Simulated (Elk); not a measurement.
# RbCl (Fm-3m): optical spectra by all-electron TDDFT kernels and BSE

Wanted: ε₂ and ε(0) of RbCl (Fm-3m) at five levels, with cost.

Program: Elk 11.2.3 (patched build). Level of theory: PBE with a scissors shift, linear response and BSE, all-electron APW+lo. Results are calculated unless marked as measured.

**1. The starting structure**

The structure is cubic, space group Fm-3m (No. 225). The conventional cell has a = 6.579 Å, b = 6.579 Å, c = 6.579 Å, α = 90.00°, β = 90.00°, γ = 90.00°. Nearest to Rb lie 6 Cl at 3.29 Å. Nearest to Cl lie 6 Rb at 3.29 Å. Farther neighbours and most contacts between anions are not listed.

The cell and positions come from the Crystallography Open Database and are kept as given unless a step says otherwise.

**2. Ground state**

elk.in

```
tasks
  0

xctype
  20

rgkmax
  8.5

gmaxvr
  18.0

lmaxapw
  10

lmaxo
  8

nxlo
  2

lorbcnd
  .true.

autolinengy
  .true.

tshift
  .false.

ngridk
  6 6 6

swidth
  0.0005

maxscl
  80

sppath
  './'

avec
  -0.0000000000 6.2162540870 6.2162540870
  6.2162540870 -0.0000000000 6.2162540870
  6.2162540870 6.2162540870 -0.0000000000

atoms
  2
  'Rb.in'
  1
  0.0000000000 0.0000000000 0.0000000000
  'Cl.in'
  1
  0.5000000000 0.5000000000 0.5000000000
```

Command:

```console
> OMP_NUM_THREADS=4 elk > log
```

Numbers of over 12 decimals in the logs are rounded to 6 here.

The log of the run:

```text
┌─────────────────────────┐
│ Elk code version 11.2.3 │
└─────────────────────────┘

All units are atomic (Hartree, Bohr, etc.)

┌─────────────────────────────────────────────────┐
│ Ground-state run starting from atomic densities │
└─────────────────────────────────────────────────┘

Lattice vectors :
  -0.000000000       6.216254087       6.216254087
   6.216254087      -0.000000000       6.216254087
   6.216254087       6.216254087      -0.000000000

Reciprocal lattice vectors :
 -0.5053835653      0.5053835653      0.5053835653
  0.5053835653     -0.5053835653      0.5053835653
  0.5053835653      0.5053835653     -0.5053835653

Unit cell volume      :    480.4146793
Brillouin zone volume :   0.5163252168

Muffin-tin inner radius fraction :   0.1000000000E-01

Nuclei treated as point charges

Species : 1 (Rb)
 parameters loaded from : Rb.in
 name : rubidium
 nuclear charge    :   -37.00000000
 electronic charge :    37.00000000
 atomic mass :    155798.2686
 muffin-tin radius :    2.600000000
 number of radial points in muffin-tin :   1193
 inner part over the whole radius :   0.9947532429E-02
 number on inner part of muffin-tin    :    847
 approximate nuclear radius :   0.7999050501E-04
 number of mesh points to nuclear radius :    413
 atomic positions (lattice), magnetic fields (Cartesian) :
  1 :   0.00000000  0.00000000  0.00000000    0.00000000  0.00000000  0.00000000

Species : 2 (Cl)
 parameters loaded from : Cl.in
 name : chlorine
 nuclear charge    :   -17.00000000
 electronic charge :    17.00000000
 atomic mass :    64626.86550
 muffin-tin radius :    2.200000000
 number of radial points in muffin-tin :    793
 inner part over the whole radius :   0.9992010025E-02
 number on inner part of muffin-tin    :    555
 approximate nuclear radius :   0.6305718926E-04
 number of mesh points to nuclear radius :    253
 atomic positions (lattice), magnetic fields (Cartesian) :
  1 :   0.50000000  0.50000000  0.50000000    0.00000000  0.00000000  0.00000000

Total number of atoms per unit cell :    2
Total muffin-tin volume :    118.2244147
 ratio of muffin-tin to unit cell volume :   0.2460882647

Spin treatment :
 spin-unpolarised

Number of Bravais lattice symmetries :   48
Number of crystal symmetries         :   48
Crystal has inversion symmetry
Real symmetric eigensolver will be used

k-point grid :      6     6     6
k-point offset :    0.000000000       0.000000000       0.000000000
k-point set is reduced with full crystal symmetry group
Total number of k-points :       16

Muffin-tin radius times maximum |G+k| :    8.500000000
 using average radius
Maximum |G+k| for APW functions       :    3.541666667
Maximum (1/2)|G+k|²                   :    6.271701389
Maximum |G| for potential and density :    18.00000000
Constant for pseudocharge density :   12
 order of it for each species :   19  19
[...]
│ Loop number : 1 │
└─────────────────┘

Energies :
 Fermi                       :    -0.150671
 sum of occupied eigenvalues :     -2016.5510227488
 electron kinetic            :      3530.8778524185
 core electron kinetic       :      3473.8612738594
 Coulomb                     :     -6845.2077906922
 Coulomb potential           :     -5373.8726147626
 nuclear-nuclear             :     -360.85177513810
 electron-nuclear            :     -7599.7009651296
 Hartree                     :      1115.3449495754
 Madelung                    :     -4158.2714833109
 xc potential                :     -173.55626040463
 exchange                    :     -126.72853336724
 correlation                 :     -2.486879
 electron entropic           :    -0.11206128865314E-11
 total energy                :     -3443.5453506596

Difference between fixed linearisation and Fermi energies (dlefe) :  -0.1278788566

Density of states at Fermi energy :   0.1999641328E-06
 (states/Hartree/unit cell)

Estimated indirect band gap :   0.2147662159
 from k-point 1 to k-point 1
Estimated direct band gap   :   0.2147662159
 at k-point 1

Charges :
 core                        :    38.00000000
 valence                     :    16.00000000
 interstitial                :    2.816930374
 muffin-tins (core leakage)
  species : 1 (Rb)
   atom 1                    :    35.33054648     (  0.9269928376E-04)
  species : 2 (Cl)
   atom 1                    :    15.85252315     (  0.1477187081E-04)
 total in muffin-tins        :    51.18306963
 total calculated charge     :    53.99988301
 total charge                :    54.00000000
 error                       :   0.1169861748E-03

[... loops left out ...]

┌──────────────────┐
│ Loop number : 14 │
└──────────────────┘

Energies :
 Fermi                       :    -0.39388514517507E-02
 sum of occupied eigenvalues :     -2010.6169138341
 electron kinetic            :      3530.2011911357
 core electron kinetic       :      3473.1777728361
 Coulomb                     :     -6844.1939948242
 Coulomb potential           :     -5372.9235971762
 nuclear-nuclear             :     -360.85177513810
 electron-nuclear            :     -7598.3968857894
 Hartree                     :      1115.0546661033
 Madelung                    :     -4157.7321962361
 xc potential                :     -167.89450779366
 exchange                    :     -126.64779156179
 correlation                 :     -2.486625
 electron entropic           :    -0.10650750355341E-11
 total energy                :     -3443.1272206154

Difference between fixed linearisation and Fermi energies (dlefe) :  -0.1649201056

Density of states at Fermi energy :   0.1999649306E-06
 (states/Hartree/unit cell)

Estimated indirect band gap :   0.1841708361
 from k-point 1 to k-point 1
Estimated direct band gap   :   0.1841708361
 at k-point 1

Charges :
 core                        :    38.00000000
 valence                     :    16.00000000
 interstitial                :    2.912626119
 muffin-tins (core leakage)
  species : 1 (Rb)
   atom 1                    :    35.40602631     (  0.9274009869E-04)
  species : 2 (Cl)
   atom 1                    :    15.68134757     (  0.1515728605E-04)
 total in muffin-tins        :    51.08737388
 total calculated charge     :    53.99988214
 total charge                :    54.00000000
 error                       :   0.1178591296E-03

┌──────────────────────────────┐
│ Self-consistent loop stopped │
└──────────────────────────────┘

Wrote STATE.OUT
```

Elapsed: 13 s, on 4 threads of Arm Neoverse V1, shared host; peak memory 0.21 GiB.

Gap 5.01 eV, least direct gap 5.01 eV on this mesh.

**3. TB09 potential**

The TB09 potential is fitted to give wider gaps than a GGA at the cost of a density functional; the difference of the two least direct gaps sets the scissors shift.

elk.in: that of step 2 with these lines changed.

```diff
@@ -4,3 +4,3 @@
 xctype
-  20
+  100 208 12
 
@@ -18,9 +18,3 @@
 
-nxlo
-  2
-
 lorbcnd
-  .true.
-
-autolinengy
   .true.
@@ -37,3 +31,12 @@
 maxscl
-  80
+  35
+
+mixtype
+  3
+
+epspot
+  1.e-5
+
+epsengy
+  1.0
```

Command:

```console
> OMP_NUM_THREADS=4 elk > log
```

The log of the run:

```text
┌─────────────────────────┐
│ Elk code version 11.2.3 │
└─────────────────────────┘

All units are atomic (Hartree, Bohr, etc.)

┌─────────────────────────────────────────────────┐
│ Ground-state run starting from atomic densities │
└─────────────────────────────────────────────────┘

Lattice vectors :
  -0.000000000       6.216254087       6.216254087
   6.216254087      -0.000000000       6.216254087
   6.216254087       6.216254087      -0.000000000

Reciprocal lattice vectors :
 -0.5053835653      0.5053835653      0.5053835653
[...]
valence                     :    16.00000000
 interstitial                :    2.609292474
 muffin-tins (core leakage)
  species : 1 (Rb)
   atom 1                    :    35.49680751     (  0.8667307617E-04)
  species : 2 (Cl)
   atom 1                    :    15.89390002     (  0.1435730873E-04)
 total in muffin-tins        :    51.39070753
 total calculated charge     :    53.99988709
 total charge                :    54.00000000
 error                       :   0.1129095539E-03

Tran-Blaha '09 constant c :    1.396813070

┌──────────────────────────────┐
│ Self-consistent loop stopped │
└──────────────────────────────┘

Wrote STATE.OUT
[key lines of the parts left out:]
total energy                :     -3313.5672818776
```

Elapsed: 47 s, on 4 threads; peak memory 0.23 GiB.

Gap 8.06 eV, least direct gap 8.06 eV on this mesh. The potential's own target was not met, but the gap had settled. The shift taken is 3.052 eV.

**4. Shifted mesh for spectra**

Spectra converge faster on a mesh shifted off the symmetry points, so the states are solved again there.

elk.in: that of step 3 with these lines changed.

```diff
@@ -4,3 +4,3 @@
 xctype
-  100 208 12
+  20
 
@@ -18,3 +18,9 @@
 
+nxlo
+  2
+
 lorbcnd
+  .true.
+
+autolinengy
   .true.
@@ -25,3 +31,3 @@
 ngridk
-  6 6 6
+  4 4 4
 
@@ -31,12 +37,9 @@
 maxscl
-  35
+  80
 
-mixtype
-  3
+vkloff
+  0.05 0.15 0.25
 
-epspot
-  1.e-5
-
-epsengy
-  1.0
+nempty
+  10
```

Command:

```console
> OMP_NUM_THREADS=4 elk > log
```

The log of the run:

```text
┌─────────────────────────┐
│ Elk code version 11.2.3 │
└─────────────────────────┘

All units are atomic (Hartree, Bohr, etc.)

┌─────────────────────────────────────────────────┐
│ Ground-state run starting from atomic densities │
└─────────────────────────────────────────────────┘

Lattice vectors :
  -0.000000000       6.216254087       6.216254087
   6.216254087      -0.000000000       6.216254087
   6.216254087       6.216254087      -0.000000000

Reciprocal lattice vectors :
 -0.5053835653      0.5053835653      0.5053835653
[...]
Charges :
 core                        :    38.00000000
 valence                     :    16.00000000
 interstitial                :    2.912625238
 muffin-tins (core leakage)
  species : 1 (Rb)
   atom 1                    :    35.40602166     (  0.9273994661E-04)
  species : 2 (Cl)
   atom 1                    :    15.68135311     (  0.1515726636E-04)
 total in muffin-tins        :    51.08737476
 total calculated charge     :    53.99988221
 total charge                :    54.00000000
 error                       :   0.1177888979E-03

┌──────────────────────────────┐
│ Self-consistent loop stopped │
└──────────────────────────────┘

Wrote STATE.OUT
[key lines of the parts left out:]
total energy                :     -3443.1272137626
```

The job ended after 30 s (4 threads; peak memory 0.23 GiB; 1.7 min of CPU time).

Gap 5.09 eV, least direct gap 5.09 eV on this mesh.

**5. Independent particles**

The simplest spectrum: a sum over transitions, no local fields.

elk.in: that of step 4 with these lines changed.

```diff
@@ -1,3 +1,4 @@
 tasks
-  0
+  120
+  121
 
@@ -33,8 +34,2 @@
 
-swidth
-  0.0005
-
-maxscl
-  80
-
 vkloff
@@ -44,2 +39,20 @@
   10
+
+swidth
+  0.00551
+
+scissor
+  0.11215
+
+gmaxrf
+  2.5
+
+wplot
+  341 100 0
+  0.0 0.6271
+
+optcomp
+  1 1
+  2 2
+  3 3
```

Command:

```console
> OMP_NUM_THREADS=4 elk > log
```

The log of the run:

```text
┌─────────────────────────────────┐
│ Elk code version 11.2.3 started │
└─────────────────────────────────┘

Info(readinput): the functional depends on the density's gradient
 muffin-tin radial points multiplied by    2.00000
 (not where nrmtscf is given)

┌────────────────────┐
│ Current task : 120 │
└────────────────────┘

Info(genpmat): 1 of 64 k-points
Info(genpmat): 4 of 64 k-points
[... further progress lines ...]

Info(writepmat):
 momentum matrix elements written to file PMAT.OUT

┌────────────────────┐
│ Current task : 121 │
└────────────────────┘
Info(dielectric): 1 of 64 k-points
Info(dielectric): 2 of 64 k-points
[... further progress lines ...]

Info(dielectric):
 dielectric tensor written to EPSILON_ij.OUT
 optical conductivity written to SIGMA_ij.OUT
 for components
  i = 1, j = 1
  i = 2, j = 2
  i = 3, j = 3

┌──────────────────┐
│ Elk code stopped │
└──────────────────┘
```

The job ended after 1.8 s (4 threads; peak memory 0.17 GiB; 5.5 s of CPU time).

ε(0) = 2.22, tallest peak 3.54 at 12.76 eV.

**6. RPA with local fields**

Local fields come in through the Hartree kernel.

elk.in: that of step 5 with these lines changed.

```diff
@@ -1,4 +1,3 @@
 tasks
-  120
-  121
+  320
 
@@ -47,3 +46,3 @@
 gmaxrf
-  2.5
+  1.5
 
@@ -57,2 +56,5 @@
   3 3
+
+fxctype
+  1
```

Command:

```console
> OMP_NUM_THREADS=4 elk > log
```

The log of the run:

```text
┌─────────────────────────────────┐
│ Elk code version 11.2.3 started │
└─────────────────────────────────┘

Info(readinput): the functional depends on the density's gradient
 muffin-tin radial points multiplied by    2.00000
 (not where nrmtscf is given)

┌────────────────────┐
│ Current task : 320 │
└────────────────────┘
Info(tddftlr): 1 of 64 k-points
Info(tddftlr): 2 of 64 k-points
[... further progress lines ...]

Info(tddftlr):
 Dielectric tensor written to EPSILON_TDDFT_ij.OUT
 Inverse written to EPSINV_TDDFT_ij.OUT
 Macroscopic part written to EPSM_TDDFT_ij.OUT
 for components
  i = 1, j = 1
  i = 2, j = 2
  i = 3, j = 3

 Faraday angle parameters Δδ and Δβ written to FARADAY.OUT
 MOKE Kerr angle written to KERR_TDDFT.OUT
 Magnetic linear dichroism (MLD) spectrum written to MLD.OUT

 Note that the q-vector is zero and therefore the head of the
 tensor is a 3 × 3 matrix and the wings are 3 × ngrf matrices

┌──────────────────┐
│ Elk code stopped │
└──────────────────┘
```

Run time: 4.9 s. Hardware: 4 threads; peak memory 0.18 GiB; 18 s of CPU time.

ε(0) = 1.95, tallest peak 2.72 at 13.86 eV.

**7. Bootstrap kernel**

The bootstrap kernel is long-ranged and tied to the screening, and can bind an exciton.

elk.in: that of step 6 with these lines changed.

```diff
@@ -58,3 +58,3 @@
 fxctype
-  1
+  210
```

Command:

```console
> OMP_NUM_THREADS=4 elk > log
```

The log of the run:

```text
┌─────────────────────────────────┐
│ Elk code version 11.2.3 started │
└─────────────────────────────────┘

Info(readinput): the functional depends on the density's gradient
 muffin-tin radial points multiplied by    2.00000
 (not where nrmtscf is given)

┌────────────────────┐
│ Current task : 320 │
└────────────────────┘
Info(tddftlr): 1 of 64 k-points
Info(tddftlr): 2 of 64 k-points
[... further progress lines ...]
Info(tddftlr): done 10 bootstrap iterations
 head of matrix v⁻¹⸍² f_xc v⁻¹⸍² :   0.3022237657
  multiplied by -4π gives α :   -3.797855849
Info(tddftlr): done 20 bootstrap iterations
 head of matrix v⁻¹⸍² f_xc v⁻¹⸍² :   0.3018761693
  multiplied by -4π gives α :   -3.793487823

Info(tddftlr):
 Dielectric tensor written to EPSILON_TDDFT_ij.OUT
 Inverse written to EPSINV_TDDFT_ij.OUT
 Macroscopic part written to EPSM_TDDFT_ij.OUT
 for components
  i = 1, j = 1
  i = 2, j = 2
  i = 3, j = 3

 Faraday angle parameters Δδ and Δβ written to FARADAY.OUT
 MOKE Kerr angle written to KERR_TDDFT.OUT
 Magnetic linear dichroism (MLD) spectrum written to MLD.OUT

 Note that the q-vector is zero and therefore the head of the
 tensor is a 3 × 3 matrix and the wings are 3 × ngrf matrices

┌──────────────────┐
│ Elk code stopped │
└──────────────────┘
```

Wall time 5.3 s (4 threads); peak memory 0.18 GiB.

ε(0) = 2.30, tallest peak 4.74 at 9.11 eV.

**8. Adiabatic LDA kernel**

A local kernel lacks the 1/q² term that binds excitons in a solid.

elk.in: that of step 7 with these lines changed.

```diff
@@ -58,3 +58,3 @@
 fxctype
-  210
+  3
```

Command:

```console
> OMP_NUM_THREADS=4 elk > log
```

The log of the run:

```text
┌─────────────────────────────────┐
│ Elk code version 11.2.3 started │
└─────────────────────────────────┘

Info(readinput): the functional depends on the density's gradient
 muffin-tin radial points multiplied by    2.00000
 (not where nrmtscf is given)

┌────────────────────┐
│ Current task : 320 │
└────────────────────┘
Info(tddftlr): 1 of 64 k-points
Info(tddftlr): 2 of 64 k-points
[... further progress lines ...]

Info(tddftlr):
 Dielectric tensor written to EPSILON_TDDFT_ij.OUT
 Inverse written to EPSINV_TDDFT_ij.OUT
 Macroscopic part written to EPSM_TDDFT_ij.OUT
 for components
  i = 1, j = 1
  i = 2, j = 2
  i = 3, j = 3

 Faraday angle parameters Δδ and Δβ written to FARADAY.OUT
 MOKE Kerr angle written to KERR_TDDFT.OUT
 Magnetic linear dichroism (MLD) spectrum written to MLD.OUT

 Note that the q-vector is zero and therefore the head of the
 tensor is a 3 × 3 matrix and the wings are 3 × ngrf matrices

┌──────────────────┐
│ Elk code stopped │
└──────────────────┘
```

The job ended after 7.7 s (4 threads; peak memory 0.19 GiB).

ε(0) = 2.04, tallest peak 3.18 at 13.81 eV.

**9. Inverse dielectric matrix**

The static inverse dielectric matrix screens the electron-hole attraction in the next steps.

elk.in: that of step 8 with these lines changed.

```diff
@@ -1,3 +1,3 @@
 tasks
-  320
+  180
 
@@ -46,3 +46,3 @@
 gmaxrf
-  1.5
+  2.5
 
@@ -56,5 +56,2 @@
   3 3
-
-fxctype
-  3
```

Command:

```console
> OMP_NUM_THREADS=4 elk > log
```

The log of the run:

```text
┌─────────────────────────────────┐
│ Elk code version 11.2.3 started │
└─────────────────────────────────┘

Info(readinput): the functional depends on the density's gradient
 muffin-tin radial points multiplied by    2.00000
 (not where nrmtscf is given)

┌────────────────────┐
│ Current task : 180 │
└────────────────────┘

Info(epsinv): 1 of 8 q-points
Info(epsinv): 2 of 8 q-points
[... further progress lines ...]

Info(writeepsinv):
 inverse RPA dielectric function, ϵ⁻¹(G,G',q,w), written to EPSINV.OUT

┌──────────────────┐
│ Elk code stopped │
└──────────────────┘
```

Elapsed: 65 s, on 4 threads; peak memory 0.18 GiB; 4.2 min of CPU time.

**10. BSE**

Light makes an electron and a hole together. The Bethe-Salpeter equation adds their screened attraction and their exchange, in a window of bands around the gap.

elk.in: that of step 9 with these lines changed.

```diff
@@ -1,3 +1,5 @@
 tasks
-  180
+  185
+  186
+  187
 
@@ -57,2 +59,8 @@
 
+nvbse
+  3
+
+ncbse
+  3
+
 sppath
```

Command:

```console
> OMP_NUM_THREADS=4 elk > log
```

The log of the run:

```text
┌─────────────────────────────────┐
│ Elk code version 11.2.3 started │
└─────────────────────────────────┘

Info(readinput): the functional depends on the density's gradient
 muffin-tin radial points multiplied by    2.00000
 (not where nrmtscf is given)

┌────────────────────┐
│ Current task : 185 │
└────────────────────┘

Info(writehmlbse): setting up BSE Hamiltonian matrix
Info(hmlxbse): 2 of 64 k-points
Info(hmlxbse): 1 of 64 k-points
[... further progress lines ...]

Info(writehmlbse): BSE Hamiltonian matrix written to HMLBSE.OUT

┌────────────────────┐
│ Current task : 186 │
└────────────────────┘
Info(writeevbse): diagonalising the BSE Hamiltonian matrix

Info(writeevbse):
 BSE eigenvectors and eigenvalues written to EVBSE.OUT
 BSE eigenvalues written to EIGVAL_BSE.OUT

┌────────────────────┐
│ Current task : 187 │
└────────────────────┘

Info(dielectric_bse):
 dielectric tensor written to EPSILON_BSE_ij.OUT
 for components
  i = 1, j = 1
  i = 2, j = 2
  i = 3, j = 3

┌──────────────────┐
│ Elk code stopped │
└──────────────────┘
```

Elapsed: 50 s, on 4 threads; peak memory 0.2 GiB; 3.5 min of CPU time.

ε(0) = 1.59, tallest peak 4.11 at 6.76 eV; lowest state 6.752 eV.

The ε₂, BSE has structure finer than the step of the table below, so its rows give means over 0.5 eV, whole bins alone (the curve runs from 0 to 17.0 eV). Peaks (eV: height): 6.76: 4.11, 7.56: 3.09, 8.01: 3.33, 11.41: 1.40.

Broadening 0.15 eV; scissors 3.05 eV from TB09; shifted mesh; transition window only; mean of xx, yy and zz. Limits: finite bands, cutoff and mesh; exciton not shown settled in the k mesh. Table of ε₂, BSE by photon energy; means over each step:

| photon energy (eV) | ε₂, BSE |
| --- | --- |
| 0.5 | 0.00145 |
| 1.0 | 0.00297 |
| 1.5 | 0.00466 |
| 2.0 | 0.00663 |
| 2.5 | 0.00906 |
| 3.0 | 0.0122 |
| 3.5 | 0.0165 |
| 4.0 | 0.0227 |
| 4.5 | 0.0327 |
| 5.0 | 0.0504 |
| 5.5 | 0.0892 |
| 6.0 | 0.217 |
| 6.5 | 1.55 |
| 7.0 | 1.90 |
| 7.5 | 2.10 |
| 8.0 | 2.37 |
| 8.5 | 1.12 |
| 9.0 | 1.12 |
| 9.5 | 0.951 |
| 10.0 | 0.920 |
| 10.5 | 0.417 |
| 11.0 | 0.486 |
| 11.5 | 1.08 |
| 12.0 | 0.386 |
| 12.5 | 0.117 |
| 13.0 | 0.0427 |
| 13.5 | 0.0254 |
| 14.0 | 0.0178 |
| 14.5 | 0.0135 |
| 15.0 | 0.0106 |
| 15.5 | 0.00865 |
| 16.0 | 0.00720 |
| 16.5 | 0.00610 |

(Part 1 of 2 ends here.)

[Paths, hosts, dates, memory and timing lines, banners, echoed tables and standing remarks are left out of the program output.]

[Logs are printed without paths, hosts, clocks, repeated set-up lines and the standing remarks that a program may print on its own settings, such as how far it seeks lower states.]

[Runs of the session that timed out or met a known fault of the program may be left out.]

[Hosts, paths, dates, database ids (printed as entryN), source tags and the programs' standing remarks are cut or masked in the printed files.]
